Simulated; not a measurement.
Rows from a G0W0 calculation on GaSe (layers cut from the bulk crystal) (G0W0 on PBE, plane waves, PAW; 6×6×1 mesh, 107 empty bands, screening to 24 eV), in eV. Spin-orbit coupling is left out.

```csv
row,Σx,Σc,Vxc,Z
A,-7.62,-3.20,-11.81,0.78
B,-8.03,-2.88,-11.64,0.78
C,-15.53,2.08,-13.11,0.75
D,-9.70,-2.75,-13.61,0.78
E,-16.01,1.84,-13.92,0.77
F,-10.60,-2.86,-14.76,0.78
```

Question: Which rows are filled states and which are empty ones, and how can one tell?

Filled: C and E. Empty: A, B, D and F. The sign of Σc tells: for a filled state bare exchange, which holds its interaction with itself, lies below Vxc (Σx − Vxc is -2.1 eV or lower here) and screening gives part back as a positive Σc. For an empty state Σx lies above Vxc (+3.6 eV or more) and the Coulomb hole leaves Σc negative.

Measured cost of this study's runs, whether or not they are used above (GaSe, 4 atoms), all on 1 × NVIDIA H100 80GB HBM3 (shared by up to 6 runs) with 3 threads of AMD EPYC 7R13 (Zen 3), shared host:

| run | level | k-mesh | cutoff | empty bands | screening cutoff | frequencies | runs | wall time |
| --- | --- | --- | --- | --- | --- | --- | --- | --- |
| SCF and bands | PBE | 6×6×1 | 420 eV | – | – | – | 1 | 7.7 s |
| G0W0 | PBE | 3×3×1 to 9×9×1 | 420 eV | 107 to 1206 | 24 eV to 120 eV | contour deformation; plasmon pole | 8 | 7.8 s to 1.9 min each |
| SCF and bands | HSE06 | 6×6×1 | 420 eV | – | – | – | 1 | 29 s |
| SCF and bands | PBE, spin-orbit | 9×9×1 | 420 eV | – | – | – | 1 | 12 s |
| SCF and bands | r2SCAN | 9×9×1 | 500 eV | – | – | – | 1 | 7 s |
| G0W0 | HSE06 | 6×6×1 | 420 eV | 305 | 48 eV | contour deformation | 1 | 76 s |
| G0W0 (altered settings) | PBE | 6×6×1 | 420 eV | 268 | 48 eV | contour deformation | 1 | 33 s |
| SCF and optical response | PBE | 18×18×1 | 420 eV | – | – | – | 1 | 63 s |
| SCF and bands | PBE0 | 6×6×1 | 420 eV | – | – | – | 1 | 29 s |

[Paths, hosts, dates, memory and timing lines, banners, echoed tables and standing remarks are left out of the program output.]

[Logs are printed without paths, hosts, clocks, repeated set-up lines and the standing remarks that a program may print on its own settings, such as how far it seeks lower states.]

[Runs of the session that timed out or met a known fault of the program may be left out.]

[Cells called generated may have been cut or substituted from an entry of the Crystallography Open Database or the Materials Project.]

[Hosts, paths, dates, database ids (printed as entryN), source tags and the programs' standing remarks are cut or masked in the printed files.]
